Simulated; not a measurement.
**Ab initio melt-quench of Bi3.2O66.1Te30.6 (124 atoms)**

Aim: cool Bi3.2O66.1Te30.6 (124 atoms) from the melt with forces from DFT, and see what structure freezes in.

Program: an electronic-structure code. Level of theory: Kohn-Sham DFT, PBE+D3(BJ), PAW (set soft_2, large core), plane waves. Results are calculated unless marked as measured.

Measured values to set the calculation against. The density of a melt-quenched bismuth tellurite glass with 5 mol% Bi2O3 was measured by immersion in water (“Optical Properties of Bismuth Tellurite Based Glass”, 2012, PMC3344235): density 5.43 g/cm³; optical gap 2.4 eV (by optical absorption, Tauc plot (indirect)).

### Step 1. Set-up

The cell holds 124 atoms: 4 Bi, 82 O and 38 Te. Cell: a = 12.886 Å, b = 12.886 Å, c = 12.886 Å, α = 90.0°, β = 90.0°, γ = 90.0°. 124 atoms (4 Bi, 82 O, 38 Te) packed at random in a cube at 5.43 g/cm³ and pushed apart as soft spheres, cations and anions kept from their own kind; a start for melting by ab initio MD, not an equilibrated structure. The starting density is a measured one.

What the set-up can't give: Only the Γ point is sampled, in a cell whose shortest periodic width is 13 Å. No spin–orbit coupling is included, so levels derived from the heavy atoms are approximate.

### Step 2. Single point at the start

The forces at the start show how far the geometry lies from a minimum of this functional.

Contents of input.yaml:

```yaml
crystal:
  lattice:
    - [12.8858, 0.0, 0.0]
    - [0.0, 12.8858, 0.0]
    - [0.0, 0.0, 12.8858]
  atoms:
    - { symbol: Bi, position: [0.73964, 0.52942, 0.81798] }
    - { symbol: Bi, position: [0.77197, 0.19617, 0.9498] }
    - { symbol: Bi, position: [0.93929, 0.5553, 0.07205] }
    - { symbol: Bi, position: [0.74796, 0.04515, 0.32776] }
    - { symbol: O, position: [0.52513, 0.77281, 0.00036] }
    - { symbol: O, position: [0.41369, 0.54624, 0.14193] }
    - { symbol: O, position: [0.66199, 0.03087, 0.18788] }
    - { symbol: O, position: [0.24276, 0.21919, 0.08343] }
    - { symbol: O, position: [0.3357, 0.22061, 0.42272] }
    - { symbol: O, position: [0.5997, 0.88808, 0.80685] }
    - { symbol: O, position: [0.15392, 0.14624, 0.74746] }
    - { symbol: O, position: [0.91407, 0.6681, 0.20746] }
    - { symbol: O, position: [0.09688, 0.71199, 0.01766] }
    - { symbol: O, position: [0.48127, 0.31807, 0.16802] }
    - { symbol: O, position: [0.53804, 0.32788, 0.37081] }
    - { symbol: O, position: [0.05204, 0.89583, 0.12011] }
    - { symbol: O, position: [0.00545, 0.38059, 0.35555] }
    - { symbol: O, position: [0.95393, 0.18848, 0.69897] }
    - { symbol: O, position: [0.15223, 0.70631, 0.58607] }
    - { symbol: O, position: [0.08508, 0.46495, 0.15734] }
    - { symbol: O, position: [0.11551, 0.45727, 0.80315] }
    - { symbol: O, position: [0.14192, 0.89912, 0.89885] }
    - { symbol: O, position: [0.34628, 0.77941, 0.3369] }
    - { symbol: O, position: [0.82927, 0.90058, 0.67333] }
    - { symbol: O, position: [0.2113, 0.72473, 0.23348] }
    - { symbol: O, position: [0.22358, 0.10972, 0.59353] }
    - { symbol: O, position: [0.73456, 0.52453, 0.98061] }
    - { symbol: O, position: [0.9544, 0.41872, 0.93843] }
    - { symbol: O, position: [0.73291, 0.39864, 0.67857] }
    - { symbol: O, position: [0.90769, 0.58745, 0.67504] }
    - { symbol: O, position: [0.71445, 0.30237, 0.08355] }
    - { symbol: O, position: [0.54689, 0.92987, 0.57379] }
    [... 86 atom lines left out ...]
    - { symbol: Te, position: [0.6061, 0.99449, 0.98064] }
    - { symbol: Te, position: [0.71619, 0.75588, 0.62414] }
    - { symbol: Te, position: [0.96693, 0.34686, 0.79725] }
    - { symbol: Te, position: [0.93282, 0.5423, 0.33311] }
    - { symbol: Te, position: [0.21576, 0.38061, 0.7129] }
    - { symbol: Te, position: [0.07344, 0.23815, 0.61342] }
kpoints:
  mp_grid: { grid: [1, 1, 1] }
hamiltonian:
  xc: pbe
  pseudopotentials: { kind: paw, core: large }
  dispersion: d3bj
scf:
  occupations: { method: fermi_dirac, width: 0.155 }
output:
  forces: true
```

On the command line:

```bash
dft run input.yaml --threads 32 --pin off --max-ram 143360MiB --backend cuda --events-out ev --progress --plain --runs-dir out
```

Numbers of over 12 decimals in the logs are rounded to 6 here.

The log of the run:

```text
band count auto-derived: 527 (N_el = 780.0; filled up to band 390; 514 by the electrons, moments and atoms)
Engine: dft, aarch64-unknown-linux-gnu
Pseudopotentials: kind: paw
Pseudopotential: Bi, paw, valence charge 15, recommended cutoff 420 eV (normal), Bi.paw
Pseudopotential: O, paw, valence charge 6, recommended cutoff 420 eV (normal), O.paw
Pseudopotential: Te, paw, valence charge 6, recommended cutoff 420 eV (normal), Te.paw#standard-large-core
Functional definition: PBE
  parameter kappa = 0.804
  parameter beta = 0.066725
  exchange = pbe_x(kappa = kappa, mu = beta*pi^2/3)
  correlation = pbe_c(beta = beta)
device memory: the entry about to start is reckoned to put 5.3 GiB on a device that reports 182.5 GiB free
GPU FFT provider: cuFFT
GPU libraries: cuBLAS 13.8.1, cuFFT 12.4.0, cuSOLVER 12.3.2
GPU matrix products: emulated (plane waves: as basis.precision tells), large ones in fixed point in workspaces of 1.00 GiB
Crystal: 124 atoms, lattice volume = 2139.608 Å³
Basis set: ecut = 420 eV, 41851 PW (Γ), exchange–correlation on 180×180×180 points (8 copies of the dense FFT grid, shifted against one another)
Bands: 527, of which v1, the nominal top of the filled ones, is band 390 counted from 1 (389 counted from 0)
Symmetry: 1 space group operations
Space group: P1 (ITA 1), of the structure as read, at distance tolerance 1.3e-4 Å
k-points: 1
Non-local potential: Bi, projectors of the file, l = 0: 2, l = 1: 2, l = 2: 2, l = 3: 2
Non-local potential: O, projectors of the file, l = 0: 2, l = 1: 2, l = 2: 1
Non-local potential: Te, projectors of the file, l = 0: 2, l = 1: 2, l = 2: 2, l = 3: 1
PAW form: soft (Blöchl's): semilocal exchange-correlation on the pseudo side does not see the compensation charge
PAW one-centre angular grid: Bi, 590 points (default); XC on 64 Gauss nodes
PAW one-centre angular grid: O, 110 points (default); XC on 64 Gauss nodes
PAW one-centre angular grid: Te, 194 points (default); XC on 64 Gauss nodes
Initial density: superposition of atomic densities (chi_scale 0.1, normalization cell), built separately for each of the 5 bonded fragments (scf.initial_density.interfragment_charge_transfer: auto; true builds it for the cell as a whole; a typed value also counts as a typed key of the start: scf.initial_density.chi_scale says what that changes, if anything)
Initial wavefunctions: pseudopotential atomic-orbital guess
GPU buffer pool allocated for 729000 grid points (all kernels)
GPU transforms: local potential and band sums: pruned to the plane-wave sphere, on 90×90×90
Functional: x = pbe(κ = 0.804, μ = 0.219515), c = pbe(β = 0.066725)
SCF iter   1: F=—  HF=-283887.497895 eV  |F-HF|=—  |Δ(HF+E_count)|=         —  Δρ=1.45e-1  dr2=1.62e3  ethr=3.10e-3  ⟨swp⟩=6.0  Hψ=2242  notcnv=0  defer=21
preconditioner: auto → LDOS  [metal: Δε(μ)=0.021 eV  Ē_g=10.381 eV  σ=0.155 eV  W_gap=0.03  n_scr=460 (ndim 8)  ℏωp=21.7 eV  f_vac=0.036  D(μ)=71.82/eV (n_scr^D=514)  β→1.0]
SCF iter   2: F=—  HF=-283902.638493 eV  |F-HF|=—  |Δ(HF+E_count)|=    1.51e1  Δρ=1.74e-1  dr2=1.48e3  ethr=3.10e-3  ⟨swp⟩=5.0  Hψ=1231  notcnv=0  defer=29
SCF iter   3: F=—  HF=-283832.329095 eV  |F-HF|=—  |Δ(HF+E_count)|=    7.03e1  Δρ=8.99e-2  dr2=3.11e2  ethr=3.10e-3  ⟨swp⟩=6.0  Hψ=2073  notcnv=0  defer=30
SCF iter   4: F=—  HF=-283807.674953 eV  |F-HF|=—  |Δ(HF+E_count)|=    2.47e1  Δρ=5.49e-2  dr2=1.32e2  ethr=3.10e-3  ⟨swp⟩=6.0  Hψ=1059  notcnv=0  defer=28
SCF iter   5: F=—  HF=-283805.971436 eV  |F-HF|=—  |Δ(HF+E_count)|=    1.70e0  Δρ=3.84e-2  dr2=6.69e1  ethr=3.10e-3  ⟨swp⟩=2.0  Hψ=790  notcnv=0  defer=28
SCF iter   6: F=—  HF=-283807.919471 eV  |F-HF|=—  |Δ(HF+E_count)|=    1.95e0  Δρ=6.40e-2  dr2=2.03e2  ethr=3.10e-3  ⟨swp⟩=4.0  Hψ=905  notcnv=0  defer=28  recentre
SCF iter   7: F=—  HF=-283803.961912 eV  |F-HF|=—  |Δ(HF+E_count)|=    3.96e0  Δρ=1.98e-2  dr2=1.78e1  ethr=3.10e-3  ⟨swp⟩=2.0  Hψ=613  notcnv=0  defer=28
SCF iter   8: F=—  HF=-283803.533924 eV  |F-HF|=—  |Δ(HF+E_count)|=   4.28e-1  Δρ=7.07e-3  dr2=1.72e0  ethr=2.28e-3  ⟨swp⟩=1.0  Hψ=499  notcnv=0  defer=28
SCF iter   9: F=—  HF=-283803.539373 eV  |F-HF|=—  |Δ(HF+E_count)|=   5.45e-3  Δρ=6.80e-3  dr2=1.97e0  ethr=2.20e-4  ⟨swp⟩=1.0  Hψ=499  notcnv=0  defer=28
SCF iter  10: F=—  HF=-283803.504671 eV  |F-HF|=—  |Δ(HF+E_count)|=   3.47e-2  Δρ=1.32e-3  dr2=3.67e-2  ethr=2.20e-4  ⟨swp⟩=1.0  Hψ=499  notcnv=0  defer=28
SCF iter  11: F=—  HF=-283803.505025 eV  |F-HF|=—  |Δ(HF+E_count)|=   3.54e-4  Δρ=6.57e-4  dr2=1.47e-2  ethr=4.71e-6  ⟨swp⟩=2.0  Hψ=504  notcnv=0  defer=28
SCF iter  12: F=—  HF=-283803.503944 eV  |F-HF|=—  |Δ(HF+E_count)|=   1.08e-3  Δρ=2.70e-4  dr2=2.20e-3  ethr=1.88e-6  ⟨swp⟩=1.0  Hψ=499  notcnv=0  defer=28
SCF iter  13: F=—  HF=-283803.503969 eV  |F-HF|=—  |Δ(HF+E_count)|=   2.51e-5  Δρ=1.33e-4  dr2=4.68e-4  ethr=2.82e-7  ⟨swp⟩=1.0  Hψ=499  notcnv=0  defer=28
SCF iter  14: F=—  HF=-283803.505002 eV  |F-HF|=—  |Δ(HF+E_count)|=   1.03e-3  Δρ=5.67e-5  dr2=9.32e-5  ethr=6.00e-8  ⟨swp⟩=1.0  Hψ=527  notcnv=0  defer=28
SCF iter  15: F=—  HF=-283803.505007 eV  |F-HF|=—  |Δ(HF+E_count)|=   5.01e-6  Δρ=2.65e-5  dr2=1.84e-5  ethr=1.19e-8  ⟨swp⟩=1.0  Hψ=499  notcnv=0  defer=28
SCF iter  16: F=—  HF=-283803.505007 eV  |F-HF|=—  |Δ(HF+E_count)|=   2.23e-7  Δρ=1.15e-5  dr2=3.58e-6  ethr=2.36e-9  ⟨swp⟩=2.0  Hψ=501  notcnv=0  defer=28
SCF iter  17: F=-283803.505007 eV  HF=-283803.505007 eV  |F-HF|=4.15e-7  |Δ(HF+E_count)|=   2.79e-7  Δρ=5.47e-6  dr2=5.64e-7  ethr=1.28e-10  ⟨swp⟩=4.0  Hψ=1330  notcnv=0
SCF 1 converged in 17 iterations: F = -283803.505007 eV  dr2 = 5.64e-7
  greatest PAW one-centre occupation: 0.992 electrons in one spin orbital (limit 2), on the Bi atom at site 1 (counted from 0), in its partial waves of l = 2
SCF converged after 17 iterations
Free energy (F): -283803.505007 eV
Harris-Foulkes:  -283803.505007 eV  (|F-HF|=4.15e-7)
Internal energy: -283795.575439 eV  (E = F + TS)
E sigma→0 (E₀):  -283799.540223 eV
Entropy (-TS):   -7.929568 eV (-63.948 meV/atom)
Fermi energy:    5.012323 eV
--- Per-component energies (eV) ---
  E_band       = -2220.993271
  E_kinetic    = 17713.701990
  E_local      = -45227.650129  (includes V_loc(G=0)·N_el)
  E_nonlocal   = 7701.284041
  E_hartree    = 16421.039497
  E_xc         = -19935.440778
  E_vxc        = -11217.203965  (∫ρ·V_xc dr)
  E_paw        = -224164.002795  (= ΣΔE_a)
  E_vpaw       = -4033.388722  (= ΣTr[D̂ρ^β])
  E_aug_tail   = 0.185721  (compensation charges beyond the density's cutoff)
  E_ewald      = -36279.512119
  E_disp       = -25.180868  (pairwise vdW)
  E_smearing   = -7.929568  (= −TS)
  E_closure    = -0.000000  (closes the sum)
  Σ components = -283803.505007   (vs F -283803.505007, Δ=0.00e0)
--- Forces (eV/Å), atoms counted from 1 ---
[... 124 lines of forces left out ...]
  max |Σ_I F_I| component: 1.56e-4 eV/Å
```

Run time: 2.4 s. Hardware: 1 × NVIDIA GB200 with 32 threads of Arm Neoverse V2, shared host; peak memory 1.5 GiB; 5.4 s of CPU time.

That memory is the host's; the program planned up to 5.3 GiB on the GPU. Forces of this run were stored rounded, and per-atom blocks of the log weren't kept.

The program notes that potentials were chosen by core size.

The run gave:

- free energy: -283803.5050 eV
- free energy per atom: -2288.7379 eV/atom
- SCF cycles: 17
- r.m.s. force component: 1.589 eV/Å
- longest force: 7.68 eV/Å
- Fermi energy: 5.012 eV

The r.m.s. force component of 1.6 eV/Å sets the starting point.

Length of the force by element:

```
element  coordination  atoms  mean length of the force (eV/Å)  spread  least  most
     Bi           all      4                             4.58    2.30   1.89  7.68
      O           all     82                             1.67   0.749  0.131  3.09
     Te           all     38                             3.52    1.53  0.830  7.14
```

### Step 3. Melting at 1800 K

The random start is held at a high temperature, to make it forget its packing.

input.yaml: that of step 2 with these lines changed.

```diff
@@ -17 +17,8 @@
   forces: true
+md:
+  timestep: 2
+  n_steps: 430
+  ensemble: nvt_langevin
+  temperature: 1800
+  initial_velocities: maxwell_boltzmann
+  seed: 593
```

The log of the run:

```text
Warning: md: disabling space-group detection — thermal motion breaks the input geometry's symmetry, so no spatial operation reduces the k-mesh or symmetrises the density; time reversal is kept, so that k and −k are solved as one point where they differ and the mesh holds both, and exact exchange and, on two spinor components, a DFT+U term hold to it where the run has them: [...]
[...]
Crystal: 124 atoms, lattice volume = 2139.608 Å³
Basis set: ecut = 420 eV, 41851 PW (Γ), exchange–correlation on 180×180×180 points (8 copies of the dense FFT grid, shifted against one another)
Bands: 527, of which v1, the nominal top of the filled ones, is band 390 counted from 1 (389 counted from 0)
Symmetry: 1 space group operations
k-points: 1
[...]
SCF iter   1: F=—  HF=-283887.497898 eV  |F-HF|=—  |Δ(HF+E_count)|=         —  Δρ=1.45e-1  dr2=1.62e3  ethr=3.10e-3  ⟨swp⟩=6.0  Hψ=2242  notcnv=0  defer=21
[...]
SCF iter   2: F=—  HF=-283902.638463 eV  |F-HF|=—  |Δ(HF+E_count)|=    1.51e1  Δρ=1.74e-1  dr2=1.48e3  ethr=3.10e-3  ⟨swp⟩=5.0  Hψ=1231  notcnv=0  defer=29
[...]
SCF iter  19: F=-283803.505007 eV  HF=-283803.505007 eV  |F-HF|=7.45e-9  |Δ(HF+E_count)|=   7.68e-9  Δρ=6.88e-7  dr2=1.16e-8  ethr=1.28e-11  ⟨swp⟩=3.0  Hψ=1259  notcnv=0
SCF 1 converged in 19 iterations: F = -283803.505007 eV  dr2 = 1.16e-8
[...]
md step     0: t =     0.00 fs  T =  1785.5 K  F+E_penalty+E_count = -283803.50500732 eV  E_kin = 28.618164 eV  (19 SCF iters)
[... from here on, the SCF cycles and remarks between the steps are left out ...]
md step    25: t =    50.00 fs  T =  4008.0 K  F+E_penalty+E_count = -283854.74415414 eV  E_kin = 64.241795 eV  (10 SCF iters, 3 dispersion substeps)
md step    55: t =   110.00 fs  T =  3007.7 K  F+E_penalty+E_count = -283870.14162013 eV  E_kin = 48.208711 eV  (11 SCF iters, 3 dispersion substeps)
md step    85: t =   170.00 fs  T =  2826.3 K  F+E_penalty+E_count = -283889.93973342 eV  E_kin = 45.300323 eV  (14 SCF iters, 3 dispersion substeps)
md step   115: t =   230.00 fs  T =  1901.3 K  F+E_penalty+E_count = -283895.24597175 eV  E_kin = 30.475194 eV  (9 SCF iters, 3 dispersion substeps)
md step   145: t =   290.00 fs  T =  2096.4 K  F+E_penalty+E_count = -283902.36838973 eV  E_kin = 33.602170 eV  (16 SCF iters, 3 dispersion substeps)
md step   175: t =   350.00 fs  T =  1861.3 K  F+E_penalty+E_count = -283905.92831645 eV  E_kin = 29.833230 eV  (14 SCF iters, 3 dispersion substeps)
md step   205: t =   410.00 fs  T =  1883.4 K  F+E_penalty+E_count = -283909.65617330 eV  E_kin = 30.187599 eV  (13 SCF iters)
md step   235: t =   470.00 fs  T =  1949.4 K  F+E_penalty+E_count = -283911.55688138 eV  E_kin = 31.245126 eV  (10 SCF iters, 3 dispersion substeps)
md step   265: t =   530.00 fs  T =  1864.9 K  F+E_penalty+E_count = -283909.86707352 eV  E_kin = 29.890690 eV  (16 SCF iters)
md step   295: t =   590.00 fs  T =  1897.0 K  F+E_penalty+E_count = -283911.22606649 eV  E_kin = 30.404877 eV  (11 SCF iters)
md step   325: t =   650.00 fs  T =  1964.7 K  F+E_penalty+E_count = -283913.59292958 eV  E_kin = 31.490965 eV  (10 SCF iters)
md step   330: t =   660.00 fs  T =  1883.7 K  F+E_penalty+E_count = -283911.46596479 eV  E_kin = 30.191615 eV  (15 SCF iters)
md step   335: t =   670.00 fs  T =  1926.2 K  F+E_penalty+E_count = -283914.80920946 eV  E_kin = 30.873021 eV  (13 SCF iters)
md step   340: t =   680.00 fs  T =  1918.2 K  F+E_penalty+E_count = -283916.45993047 eV  E_kin = 30.744924 eV  (15 SCF iters)
md step   345: t =   690.00 fs  T =  1853.0 K  F+E_penalty+E_count = -283916.44888553 eV  E_kin = 29.700748 eV  (10 SCF iters)
md step   350: t =   700.00 fs  T =  1700.7 K  F+E_penalty+E_count = -283914.83940289 eV  E_kin = 27.259629 eV  (14 SCF iters)
md step   355: t =   710.00 fs  T =  1687.8 K  F+E_penalty+E_count = -283914.60939586 eV  E_kin = 27.052953 eV  (11 SCF iters, 3 dispersion substeps)
md step   360: t =   720.00 fs  T =  1734.4 K  F+E_penalty+E_count = -283915.18466691 eV  E_kin = 27.799102 eV  (14 SCF iters, 3 dispersion substeps)
md step   365: t =   730.00 fs  T =  1736.7 K  F+E_penalty+E_count = -283915.62240943 eV  E_kin = 27.835859 eV  (14 SCF iters, 3 dispersion substeps)
md step   370: t =   740.00 fs  T =  1867.0 K  F+E_penalty+E_count = -283918.22756605 eV  E_kin = 29.925097 eV  (19 SCF iters, 3 dispersion substeps)
md step   375: t =   750.00 fs  T =  1968.7 K  F+E_penalty+E_count = -283920.64265033 eV  E_kin = 31.554690 eV  (13 SCF iters, 3 dispersion substeps)
md step   380: t =   760.00 fs  T =  1689.6 K  F+E_penalty+E_count = -283917.00396824 eV  E_kin = 27.080624 eV  (14 SCF iters, 3 dispersion substeps)
md step   385: t =   770.00 fs  T =  1819.0 K  F+E_penalty+E_count = -283918.68711345 eV  E_kin = 29.154838 eV  (13 SCF iters)
md step   390: t =   780.00 fs  T =  1767.0 K  F+E_penalty+E_count = -283918.73045413 eV  E_kin = 28.322407 eV  (16 SCF iters)
md step   395: t =   790.00 fs  T =  1805.7 K  F+E_penalty+E_count = -283916.13271953 eV  E_kin = 28.941847 eV  (12 SCF iters)
md step   400: t =   800.00 fs  T =  2097.0 K  F+E_penalty+E_count = -283919.75177220 eV  E_kin = 33.611516 eV  (15 SCF iters)
md step   405: t =   810.00 fs  T =  2087.9 K  F+E_penalty+E_count = -283920.17588380 eV  E_kin = 33.464575 eV  (11 SCF iters)
md step   410: t =   820.00 fs  T =  2035.6 K  F+E_penalty+E_count = -283920.25202973 eV  E_kin = 32.627104 eV  (16 SCF iters)
md step   415: t =   830.00 fs  T =  1826.8 K  F+E_penalty+E_count = -283919.88525436 eV  E_kin = 29.280046 eV  (12 SCF iters)
md step   420: t =   840.00 fs  T =  1842.4 K  F+E_penalty+E_count = -283920.01855459 eV  E_kin = 29.530033 eV  (14 SCF iters)
md step   425: t =   850.00 fs  T =  1840.2 K  F+E_penalty+E_count = -283919.45332851 eV  E_kin = 29.494813 eV  (12 SCF iters)
md step   429: t =   858.00 fs  T =  1867.3 K  F+E_penalty+E_count = -283918.27959755 eV  E_kin = 29.930191 eV  (12 SCF iters)
md step   430: t =   860.00 fs  T =  1851.9 K  F+E_penalty+E_count = -283918.49774889 eV  E_kin = 29.683128 eV  (17 SCF iters)
SCF converged after 17 iterations
Free energy (F): -283918.497749 eV
[...]
Internal energy: -283917.194338 eV  (E = F + TS)
E sigma→0 (E₀):  -283917.846044 eV
Entropy (-TS):   -1.303411 eV (-10.511 meV/atom)
Fermi energy:    5.653555 eV
[...]
--- Forces (eV/Å), atoms counted from 1 ---
[... 124 lines of forces left out ...]
  max |Σ_I F_I| component: 1.75e-4 eV/Å
--- MD trajectory: 430 steps, t = 0.0 → 860.0 fs ---
  final state: T = 1851.9 K   F+E_penalty+E_count = -283918.49774889 eV   E_kin = 29.683128 eV
```

Elapsed: 4.8 min, on 1 × NVIDIA GB200 with 32 threads; peak memory 1.6 GiB.

That memory is the host's.

The program notes that it switched symmetry off.

The trajectory, sampled:

```
time (fs)  T (K)  potential (meV/atom)
      0.0   1785                   0.0
     60.0   3603                -425.8
    120.0   3197                -586.8
    172.0   2806                -702.8
    230.0   1901                -739.8
    290.0   2096                -797.3
    344.0   1951                -833.1
    400.0   1909                -861.7
    460.0   2030                -870.4
    516.0   1700                -833.3
    570.0   1850                -864.9
    630.0   1788                -868.4
    688.0   1873                -912.7
    740.0   1867                -925.2
    800.0   2097                -937.5
    860.0   1852                -927.4
```

Mean square displacement from the first frame to the last: Bi 1.3 Å², O 5.2 Å², Te 2.1 Å².

The mean square displacement by time lag:

```
time lag (fs)  Bi (Å²)   O (Å²)  Te (Å²)
            2   1.0e-4  0.00136   1.7e-4
           18  0.00774   0.0930   0.0130
           36   0.0281    0.267   0.0456
           54   0.0567    0.432   0.0900
           72   0.0906    0.580    0.140
           90    0.128    0.703    0.193
          108    0.166    0.812    0.245
          126    0.205    0.916    0.295
          144    0.244     1.02    0.344
          162    0.282     1.11    0.391
          180    0.319     1.21    0.437
          198    0.355     1.29    0.481
          216    0.388     1.37    0.523
          232    0.416     1.44    0.560
          250    0.442     1.52    0.601
          268    0.463     1.61    0.643
          286    0.480     1.70    0.686
          304    0.493     1.80    0.729
          322    0.504     1.89    0.772
          340    0.512     1.98    0.814
          358    0.519     2.06    0.856
          376    0.524     2.14    0.897
          394    0.527     2.22    0.939
          412    0.530     2.29    0.981
          430    0.533     2.37     1.02
```

Over the second half of 860 fs the temperature averages 1859 K with swings of 106 K r.m.s. From first frame to last O has the largest mean square displacement, 5.2 Å² at the end; the farthest move is 4.55 Å. By the end of the lags followed (0.43 ps), the least mobile element has a mean square displacement of 0.53 Å², too little over such short lags to show that the memory of the start is lost. The run spans 0.86 ps, too short for its means to be equilibrium values.

[end of part 1 of 7]

[Logs are printed without paths, hosts, clocks, repeated set-up lines and the standing remarks that a program may print on its own settings, such as how far it seeks lower states.]

[Hosts, paths, dates, database ids (printed as entryN), source tags and the programs' standing remarks are cut or masked in the printed files.]
